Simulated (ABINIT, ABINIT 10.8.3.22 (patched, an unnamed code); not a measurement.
**KBr (Pm-3m): bands and cutoff in G0W0 with ABINIT**

Wanted: a converged G0W0 gap of KBr (Pm-3m), or an estimate of the limit.

Main program and level: ABINIT 10.8.3.22 (patched build); LDA and many-body steps on it, plane waves.

Report form: the programs' logs are mostly left out.

## 1. The starting structure

It takes space group Pm-3m (No. 221, cubic). The conventional cell has a = 4.043 Å, b = 4.043 Å, c = 4.043 Å, α = 90.00°, β = 90.00°, γ = 90.00°. Nearest to K lie 8 Br at 3.50 Å. Nearest to Br lie 8 K at 3.50 Å. Farther neighbours and most contacts between anions are not listed.

Structure file:

```cif
data_structure
_symmetry_space_group_name_H-M 'P 1'
_symmetry_Int_Tables_number 1
_cell_length_a 4.0435
_cell_length_b 4.0435
_cell_length_c 4.0435
_cell_angle_alpha 90.000
_cell_angle_beta 90.000
_cell_angle_gamma 90.000
_cell_volume 66.11
loop_
_atom_site_label
_atom_site_type_symbol
_atom_site_fract_x
_atom_site_fract_y
_atom_site_fract_z
_atom_site_occupancy
K1 K 0.00000 0.00000 0.00000 1
Br2 Br 0.50000 0.50000 0.50000 1
```

The cell and positions are those that the Materials Project relaxed with its own functionals (PBE, PBE+U or r2SCAN), kept fixed. This is not the form that KBr usually takes at ambient conditions.

## 2. Empty states on the mesh, 2×2×2 mesh, 125 bands

This step: ABINIT 10.8.3.22 (patched build); DFT, LDA, plane waves, norm-conserving pseudopotentials.

The sums over transitions need many empty states on a uniform mesh; this step solves for them.

The input, run.abi:

```
acell 3*1.0 Angstrom
rprim 
  4.043499000000 0.000000000000 0.000000000000
  0.000000000000 4.043499000000 0.000000000000
  0.000000000000 0.000000000000 4.043499000000
ntypat 2
znucl 19 35
natom 2
typat 1 2
xred 
  0.000000000000 0.000000000000 0.000000000000
  0.500000000000 0.500000000000 0.500000000000
pp_dirpath "pseudos"
pseudos "K.upf, Br.upf"
ecut 32
ngkpt 2 2 2
nshiftk 1
shiftk 0 0 0
kptopt 1
chksymbreak 0
iscf -2
irdden 1
istwfk *1
nband 125
nbdbuf 10
tolwfr 1e-09
nstep 60
prtvol 0
indata_prefix "in"
outdata_prefix "out"
tmpdata_prefix "tmp"
```

Command:

```sh
$ abinit run.abi > log
```

Run time: 62 s. Hardware: 1 MPI rank of Arm Neoverse V1, shared host; peak memory 0.1 GiB.

Numbers from this step:

```
gap                                                           : 3.473 eV
k of the valence top                                          : 0.5, 0.5, 0
k of the conduction bottom                                    : 0, 0, 0
least direct gap                                              : 3.741 eV
k points computed                                             : 4
lowest point of the top converged band, above the valence top : 72.6604 eV
```

On this mesh the gap is 3.473 eV.

The density comes from a self-consistent run that is not shown.

## 3. Screening, 2×2×2 mesh, 21 bands, screening to 62.6 eV

The RPA dielectric matrix is built and inverted for each q.

This step: RPA screening on LDA, plane waves, norm-conserving pseudopotentials.

run.abi: that of step 2 with these lines changed.

```diff
@@ -20,10 +20,11 @@
 chksymbreak 0
-iscf -2
-irdden 1
 istwfk *1
-nband 125
-nbdbuf 10
-tolwfr 1e-09
-nstep 60
-prtvol 0
+occopt 1
+irdwfk 1
+optdriver 3
+nband 21
+ecuteps 2.3
+inclvkb 2
+awtr 1
+symchi 1
 indata_prefix "in"
```

Command:

```sh
$ abinit run.abi > log
```

Run time: 2.9 s. Hardware: 1 MPI rank; peak memory 0.11 GiB.

This step gave:

```yaml
eps_infinity_with_local_fields_on_this_mesh_along_the_program_s_q_direction: 3.598
the_same_without_local_fields: 4.181
plasma_frequency: 18.27 eV
plane_waves_in_the_screening_matrix: 81
```

Local fields lower ε∞ by 14 %. On a Γ-centred mesh this coarse the value itself is usually too large, while a short band sum pulls it down.

## 4. 21 bands, 62.6 eV

The self-energy is evaluated for the states that the input lists, and the levels follow from it, in one-shot runs by the linearised quasiparticle equation.

This step: G0W0 on LDA, plane waves, norm-conserving pseudopotentials.

run.abi: that of step 3 with these lines changed.

```diff
@@ -23,8 +23,17 @@
 irdwfk 1
-optdriver 3
+optdriver 4
 nband 21
+gwcalctyp 0
+ecutsigx 32
+symsigma 1
+nkptgw 2
+kptgw 
+  0.5000000000 0.5000000000 0.0000000000
+  0.0000000000 0.0000000000 0.0000000000
+bdgw 
+  6 10
+  6 11
 ecuteps 2.3
-inclvkb 2
-awtr 1
-symchi 1
+irdscr 1
+ppmodel 1
 indata_prefix "in"
```

Command:

```sh
$ abinit run.abi > log
```

It took 3 s on 1 MPI rank; peak memory 0.13 GiB.

Numbers from this step:

```yaml
g0w0_gap_on_the_points_computed: 5.793 eV
starting_gap_on_the_mesh: 3.473 eV
k_of_the_valence_top: 0.5, 0.5, 0
k_of_the_conduction_bottom: 0, 0, 0
z_at_the_valence_top: 0.821
z_at_the_conduction_bottom: 0.854
least_direct_g0w0_gap_on_the_computed_points: 6.108 eV
```

The gap on the mesh goes from 3.47 eV to 5.79 eV, a correction of +2.32 eV.

## 5. Screening, 2×2×2 mesh, 51 bands, screening to 114.3 eV

This step: RPA screening on LDA, plane waves, norm-conserving pseudopotentials.

run.abi: that of step 4 with these lines changed.

```diff
@@ -23,17 +23,8 @@
 irdwfk 1
-optdriver 4
-nband 21
-gwcalctyp 0
-ecutsigx 32
-symsigma 1
-nkptgw 2
-kptgw 
-  0.5000000000 0.5000000000 0.0000000000
-  0.0000000000 0.0000000000 0.0000000000
-bdgw 
-  6 10
-  6 11
-ecuteps 2.3
-irdscr 1
-ppmodel 1
+optdriver 3
+nband 51
+ecuteps 4.2
+inclvkb 2
+awtr 1
+symchi 1
 indata_prefix "in"
```

Command:

```sh
$ abinit run.abi > log
```

Elapsed: 5.8 s, on 1 MPI rank; peak memory 0.14 GiB.

Numbers from this step:

- ε∞ with local fields, on this mesh, along the program's q direction: 3.604
- the same without local fields: 4.253
- plasma frequency: 18.27 eV
- plane waves in the screening matrix: 179

## 6. 51 bands, 114.3 eV

This step: G0W0 on LDA, plane waves, norm-conserving pseudopotentials.

run.abi: that of step 5 with these lines changed.

```diff
@@ -23,8 +23,17 @@
 irdwfk 1
-optdriver 3
+optdriver 4
 nband 51
+gwcalctyp 0
+ecutsigx 32
+symsigma 1
+nkptgw 2
+kptgw 
+  0.5000000000 0.5000000000 0.0000000000
+  0.0000000000 0.0000000000 0.0000000000
+bdgw 
+  6 10
+  6 11
 ecuteps 4.2
-inclvkb 2
-awtr 1
-symchi 1
+irdscr 1
+ppmodel 1
 indata_prefix "in"
```

Command:

```sh
$ abinit run.abi > log
```

It took 7 s on 1 MPI rank; peak memory 0.16 GiB.

Numbers from this step:

```
G0W0 gap on the points computed              : 5.784 eV
starting gap on the mesh                     : 3.473 eV
k of the valence top                         : 0.5, 0.5, 0
k of the conduction bottom                   : 0, 0, 0
Z at the valence top                         : 0.807
Z at the conduction bottom                   : 0.846
least direct G0W0 gap on the computed points : 6.082 eV
```

Against G0W0 in ABINIT (2×2×2 mesh, 21 bands, screening to 62.6 eV, Godby-Needs plasmon pole), the gap moves by −0.009 eV.

## 7. Screening, 2×2×2 mesh, 115 bands, screening to 176.9 eV

This step: RPA screening on LDA, plane waves, norm-conserving pseudopotentials.

run.abi: that of step 6 with these lines changed.

```diff
@@ -23,17 +23,8 @@
 irdwfk 1
-optdriver 4
-nband 51
-gwcalctyp 0
-ecutsigx 32
-symsigma 1
-nkptgw 2
-kptgw 
-  0.5000000000 0.5000000000 0.0000000000
-  0.0000000000 0.0000000000 0.0000000000
-bdgw 
-  6 10
-  6 11
-ecuteps 4.2
-irdscr 1
-ppmodel 1
+optdriver 3
+nband 115
+ecuteps 6.5
+inclvkb 2
+awtr 1
+symchi 1
 indata_prefix "in"
```

Command:

```sh
$ abinit run.abi > log
```

Run time: 17 s. Hardware: 1 MPI rank; peak memory 0.29 GiB.

This step gave:

- ε∞ with local fields, on this mesh, along the program's q direction: 3.608
- the same without local fields: 4.255
- plasma frequency: 18.27 eV
- plane waves in the screening matrix: 365

## 8. 115 bands, 176.9 eV

This step: G0W0 on LDA, plane waves, norm-conserving pseudopotentials.

run.abi: that of step 7 with these lines changed.

```diff
@@ -23,8 +23,17 @@
 irdwfk 1
-optdriver 3
+optdriver 4
 nband 115
+gwcalctyp 0
+ecutsigx 32
+symsigma 1
+nkptgw 2
+kptgw 
+  0.5000000000 0.5000000000 0.0000000000
+  0.0000000000 0.0000000000 0.0000000000
+bdgw 
+  6 10
+  6 11
 ecuteps 6.5
-inclvkb 2
-awtr 1
-symchi 1
+irdscr 1
+ppmodel 1
 indata_prefix "in"
```

Command:

```sh
$ abinit run.abi > log
```

Elapsed: 41 s, on 1 MPI rank; peak memory 0.33 GiB.

Numbers from this step:

```yaml
g0w0_gap_on_the_points_computed: 5.96 eV
starting_gap_on_the_mesh: 3.473 eV
k_of_the_valence_top: 0.5, 0.5, 0
k_of_the_conduction_bottom: 0, 0, 0
least_direct_g0w0_gap_on_the_computed_points: 6.244 eV
```

Against G0W0 in ABINIT (2×2×2 mesh, 51 bands, screening to 114.3 eV, Godby-Needs plasmon pole), the gap moves by +0.176 eV.

## 9. Side by side

Times are wall times on 1 MPI rank of Arm Neoverse V1, shared host, good to a factor of about two. A run's time includes the screening step that it read.

```csv
run,mesh,bands,screening cutoff (eV),DFT gap (eV),gap on the mesh (eV),direct (eV),ε∞ used,time
"21 bands, 62.6 eV",2×2×2,21,62.6,3.473,5.793,6.108,3.60,5.9 s
"51 bands, 114.3 eV",2×2×2,51,114.3,3.473,5.784,6.082,3.60,13 s
"115 bands, 176.9 eV",2×2×2,115,176.9,3.473,5.960,6.244,3.61,58 s
```

## 10. Summary of results

| Item | Value |
| --- | --- |
| 21 bands, 62.6 eV | 5.793 eV |
| 51 bands, 114.3 eV | 5.784 eV |
| 115 bands, 176.9 eV | 5.960 eV |
| known limits | not at the basis limit; no spin-orbit coupling; coarse k mesh |

**Reading.** From the first rung to the last the gap moves by +0.17 eV for 9.8 times the time. The gap turns back along the series, so no limit is drawn from it. In the G0W0 runs levels were corrected at 2 k points alone, so a gap called «on the mesh» is the least over those, and an edge elsewhere would be missed. The 2×2×2 mesh is coarse for this cell, which bears on the long-range parts of exchange and screening. The many-body steps are scalar-relativistic: spin-orbit coupling is not in them.

[Paths, hosts, dates, memory and timing lines, banners, echoed tables and standing remarks are left out of the program output.]

[Logs are printed without paths, hosts, clocks, repeated set-up lines and the standing remarks that a program may print on its own settings, such as how far it seeks lower states.]

[Runs of the session that timed out or met a known fault of the program may be left out.]

[Hosts, paths, dates, database ids (printed as entryN), source tags and the programs' standing remarks are cut or masked in the printed files.]

[G0W0 gaps are taken among the corrected bands and points alone; a level outside them can change the order at an edge.]

[Where the unnamed code stands beside ABINIT at settings called matched, ABINIT's density can come from a denser mesh and the files from another edition; pairs whose starting gaps differed by over 0.03 eV were left out, so agreement reads better than it is.]
